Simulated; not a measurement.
# GaP (F-43m): P_Ga, q = +2

How does the lattice of GaP (F-43m) respond to P_Ga at charge +2, and which states lie at the filling edge? The model is a cell of 54 host atoms with 1 Ga taken out and 1 P put in.

Main program and level: unnamed code; plane-wave PAW DFT, r2SCAN and HSE06; relaxation and single points of a defect supercell at fixed charge in a uniform background.

This is a report of a sequence of runs, with most program output left out.

**1. Set-up**

The cell holds 54 atoms: 26 Ga and 28 P. Its edges and angles: a = 11.565 Å, b = 11.565 Å, c = 11.565 Å, α = 60.0°, β = 60.0°, γ = 60.0°. It derives from GaP (space group F-43m). Nearest the centre at fractional (0.667, 0.333, 0.667): P47 at 0.00 Å, P24 at 2.36 Å, P40 at 2.36 Å, P28 at 2.36 Å, P22 at 2.36 Å, Ga41 at 3.85 Å, Ga11 at 3.85 Å, Ga5 at 3.85 Å. The cell carries charge +2.

Coordinates:

```xyz
54
Lattice="0.0000 8.1774 8.1774 8.1774 0.0000 8.1774 8.1774 8.1774 0.0000" Properties=species:S:1:pos:R:3 pbc="T T T"
Ga    0.0000    0.0000    0.0000
P     4.0887    4.0887    4.0887
Ga    2.7258    2.7258    0.0000
P     6.8145    6.8145    4.0887
Ga    5.4517    5.4517    0.0000
P     9.5404    9.5404    4.0887
Ga    2.7258    0.0000    2.7258
P     6.8145    4.0887    6.8145
Ga    5.4516    2.7258    2.7258
P     9.5403    6.8145    6.8145
Ga    8.1774    5.4517    2.7258
P    12.2662    9.5404    6.8145
Ga    5.4517    0.0000    5.4517
P     9.5404    4.0887    9.5404
Ga    8.1774    2.7258    5.4517
P    12.2662    6.8145    9.5404
Ga   10.9033    5.4517    5.4517
P    14.9920    9.5404    9.5404
Ga    0.0000    2.7258    2.7258
P     4.0887    6.8145    6.8145
Ga    2.7258    5.4516    2.7258
P     6.8145    9.5403    6.8145
Ga    5.4517    8.1774    2.7258
P     9.5404   12.2662    6.8145
Ga    2.7258    2.7258    5.4516
P     6.8145    6.8145    9.5403
Ga    5.4516    5.4516    5.4516
P     9.5403    9.5403    9.5403
Ga    8.1774    8.1774    5.4516
P    12.2662   12.2662    9.5403
Ga    5.4517    2.7258    8.1774
P     9.5404    6.8145   12.2662
Ga    8.1774    5.4516    8.1774
P    12.2662    9.5403   12.2662
Ga   10.9033    8.1774    8.1774
P    14.9920   12.2662   12.2662
Ga    0.0000    5.4517    5.4517
P     4.0887    9.5404    9.5404
Ga    2.7258    8.1774    5.4517
P     6.8145   12.2662    9.5404
Ga    5.4517   10.9033    5.4517
P     9.5404   14.9920    9.5404
Ga    2.7258    5.4517    8.1774
P     6.8145    9.5404   12.2662
Ga    5.4516    8.1774    8.1774
P     9.5403   12.2662   12.2662
P     8.1774   10.9033    8.1774
P    12.2662   14.9920   12.2662
Ga    5.4517    5.4517   10.9033
P     9.5404    9.5404   14.9920
Ga    8.1774    8.1774   10.9033
P    12.2662   12.2662   14.9920
Ga   10.9033   10.9033   10.9033
P    14.9920   14.9920   14.9920
```

Screening for the image-charge correction: ε∞ = 10.68, ε0 = 12.72, computed on the host (DFPT, PBEsol).

The cell's shortest repeat is 11.6 Å.

**2. Relaxing the atoms, r2SCAN**

Random displacements of about 0.05 Å break the site symmetry at the start, so that the relaxation can reach a distorted minimum if there is one. Forces are taken on a 2×2×2 shifted mesh. The cell holds 2 electrons fewer than the neutral one, with a uniform background that keeps it neutral on the whole.

Contents of qp2.relax/input.yaml:

```yaml
crystal:
  lattice:
    - [0.0, 2.7258125, 2.7258125]
    - [2.7258125, 0.0, 2.7258125]
    - [2.7258125, 2.7258125, 0.0]
  atoms:
    - { symbol: Ga, position: [0.0, 0.0, 0.0] }
    - { symbol: P, position: [0.75, 0.75, 0.75] }
  supercell: [3, 3, 3]
  defects: [{ substitution: { at: 46, symbol: P } }]
total_charge: 2
basis:
  ecutwfc: 500
  xc_grid: 2
hamiltonian:
  xc: r2scan
  pseudopotentials: { kind: paw, paw: { folder: soft_1 } }
kpoints:
  mp_grid: { grid: [2, 2, 2], shift: [0.5, 0.5, 0.5] }
scf:
  occupations: { method: fixed }
  max_iter: 80
output:
  forces: true
  charged_corrections:
    epsilon: 10.68
    static_epsilon: 12.72
    defect_position: [0.666667, 0.333333, 0.666667]
relax:
  f_tol: 0.02
  max_steps: 60
  random_displacement: { amplitude: 0.05, seed: 1229 }
checkpoint:
  write: "../qp2.relax.run"
  compress: false
  write_wavefunctions: true
  write_every: 100000
```

Run with:

```
$ dft run input.yaml --threads 32 --pin off --max-ram 84787MiB --backend cuda --events-out ev --progress --plain --runs-dir out --max-vram 78GiB
```

The job ended after 6.8 s (1 × NVIDIA GB200 with 32 threads of Arm Neoverse V2, shared host; peak memory 2.8 GiB).

The steps of the relaxation:

```tsv
step	energy less that of the first step (eV)	largest force component (eV/Å)
1	0.0000	1.2776
2	-1.1738	0.5170
3	-1.3465	0.0188
4	-1.3465	0.0187
```

The atoms that moved most (Å, from the sites as typed, ahead of the random displacement, the mean shift of all atoms taken out):

```tsv
atom	dx	dy	dz	length
P40	0.056	-0.056	-0.056	0.097
P22	0.055	0.054	0.056	0.095
P24	-0.055	-0.055	0.055	0.095
P28	-0.054	0.056	-0.054	0.095
Ga43	0.014	0.013	0.058	0.061
Ga53	0.015	0.056	0.016	0.061
Ga45	-0.015	-0.016	0.056	0.060
Ga11	0.057	0.015	0.015	0.060
```

The largest force component ends at 0.0187 eV/Å, within the tolerance of 0.02 eV/Å. The energy fell by 1.35 eV, counted from the randomly displaced start.

Neighbours of P47 at the end:

```tsv
atom	distance (Å)
P24	2.265
P40	2.265
P28	2.265
P22	2.265
Ga35	3.871
Ga41	3.873
Ga9	3.873
Ga43	3.874
Ga51	3.875
Ga37	3.875
Ga29	3.875
Ga5	3.876
Ga25	3.876
Ga11	3.877
Ga53	3.877
Ga45	3.878
```

**3. Single point**

This run also reports how far each state near the gap is spread.

Contents of qp2.semi/input.yaml:

```yaml
crystal:
  checkpoint: "../qp2.relax.run"
  host: checkpoint
total_charge: 2
basis:
  ecutwfc: 500
  xc_grid: 2
hamiltonian:
  xc: r2scan
  pseudopotentials: { kind: paw, paw: { folder: soft_1 } }
kpoints:
  mp_grid: { grid: [2, 2, 2], shift: [0.5, 0.5, 0.5] }
scf:
  occupations: { method: fixed }
  max_iter: 80
output:
  forces: true
  charged_corrections:
    epsilon: 10.68
    static_epsilon: 12.72
    defect_position: [0.666667, 0.333333, 0.666667]
  eigenvalues: true
  eigenstates: { localisation: true }
checkpoint:
  read: "../qp2.relax.run"
  write: "../qp2.semi.run"
  compress: false
  write_wavefunctions: false
  write_every: 100000
```

Wall time 3 s (1 × NVIDIA GB200 with 32 threads); peak memory 2 GiB.

States next to the filling edge at the first k-point, on the run's own zero (eigenstates.tsv). The participation number counts the atoms that a state is spread over, of 54; bands count from 0.

```tsv
spin	band	energy (eV)	occupation	participation	largest share on	share
both	232	5.926	2.00	39.1	P6	0.04
both	233	5.963	2.00	39.9	P14	0.05
both	234	6.136	2.00	43.1	P32	0.04
both	235	6.137	2.00	43.1	P16	0.04
both	236	6.704	2.00	39.8	P50	0.04
both	237	6.704	2.00	39.8	P18	0.04
both	238	7.760	0.00	12.3	P47	0.15
both	239	8.505	0.00	16.7	P47	0.18
both	240	8.506	0.00	15.6	P47	0.18
both	241	8.507	0.00	16.2	P47	0.18
both	242	9.075	0.00	50.0	Ga13	0.03
```

Under r2SCAN at the first k-point of a 2×2×2 shifted mesh, the highest filled state is spread over 40 of 54 atoms, and the lowest empty one, 1.06 eV above it, is spread over 12 of 54 atoms.

**4. Single point, HSE06**

Exact exchange opens the gap and lessens the self-interaction that spreads bound carriers; this run is a single point, since a relaxation would cost many times more. This run also reports how far each state near the gap is spread.

qp2.hybm/input.yaml, as its differences from qp2.semi/input.yaml of step 3:

```diff
@@ -5,6 +5,6 @@
 basis:
-  ecutwfc: 500
+  ecutwfc: 420
   xc_grid: 2
 hamiltonian:
-  xc: r2scan
+  xc: hse06
   pseudopotentials: { kind: paw, paw: { folder: soft_1 } }
@@ -24,4 +24,3 @@
 checkpoint:
-  read: "../qp2.relax.run"
-  write: "../qp2.semi.run"
+  write: "../qp2.hybm.run"
   compress: false
```

Wall time 22 s (1 × NVIDIA GB200 with 32 threads); peak memory 4 GiB; 1.9 min of CPU time.

Under HSE06 at a 2×2×2 shifted mesh the largest force component on this structure is 0.07 eV/Å.

Under HSE06 at the first k-point of a 2×2×2 shifted mesh, the highest filled state is spread over 40 of 54 atoms, and the lowest empty one, 1.53 eV above it, is spread over 13 of 54 atoms.

From the caveats of place-levels on the HSE06 run of this state at a 2×2×2 shifted mesh, each cut to its opening words:

- charge +2: how wide its charge is, is not read beside other atoms or cores, and a band state would take no correction
- charge +2: its alignment with the host at atomic sites is doubtful: the mean over the far sites moves by -0.1465 eV from their farther parts to their nearer, more than [...]

**5. Outcome**

| Property | Result |
| --- | --- |
| charge | +2 |
| total moment | none, the run has no spin polarisation |
| energy gained in the first finished relaxation of this state as set up | 1.35 eV, from the randomly displaced start |
| largest displacement from the ideal sites (r2SCAN) | 0.10 Å |
| neighbours of P47 (r2SCAN) | P 2.26, P 2.27, P 2.27, P 2.27, Ga 3.87, Ga 3.87, Ga 3.87, Ga 3.87, Ga 3.87, Ga 3.87, Ga 3.88, Ga 3.88, Ga 3.88, Ga 3.88 Å |
| correction by place-levels, image charge and alignment (HSE06) | 0.55 eV |
| move of P47 off its site | 0.00 Å |
| highest filled state at the first k-point (r2SCAN, 2×2×2 shifted mesh) | spread over 40 of 54 atoms |
| lowest empty state at the first k-point (r2SCAN, 2×2×2 shifted mesh) | 1.06 eV above it, spread over 12 of 54 atoms |
| highest filled state at the first k-point (HSE06, 2×2×2 shifted mesh) | spread over 40 of 54 atoms |
| lowest empty state at the first k-point (HSE06, 2×2×2 shifted mesh) | 1.53 eV above it, spread over 13 of 54 atoms |

In words: At charge +2 the cell relaxes by 1.35 eV from its start (a figure that depends in part on that start) in its first finished relaxation; after the last one (r2SCAN) atoms stand up to 0.10 Å from the ideal sites; at the first k-point (r2SCAN, 2×2×2 shifted mesh) the highest filled state is spread over 40 of 54 atoms and the lowest empty one lies 1.06 eV above it. place-levels (HSE06) holds charge +2 at 0 μB, and puts (+2/+1) at 1.02 eV above the valence top, with a gap of 2.29 eV. The energy fell by 1.346 eV from the randomly displaced start; against the sites as typed, P40 ends farthest off, by 0.10 Å, once the mean shift is taken out. What this leaves open (r2SCAN results): r2SCAN makes the gap too small and tends to spread out bound carriers.

[Logs are printed without paths, hosts, clocks, repeated set-up lines and the standing remarks that a program may print on its own settings, such as how far it seeks lower states.]

[Hosts, paths, dates, database ids (printed as entryN), source tags and the programs' standing remarks are cut or masked in the printed files.]

[A defect's name tells the site on which it was built; relaxed atoms can leave that site.]

[For some hosts the program warned that the k-mesh of the response run may be too coarse for force constants and the static dielectric constant; such warnings are not shown here.]
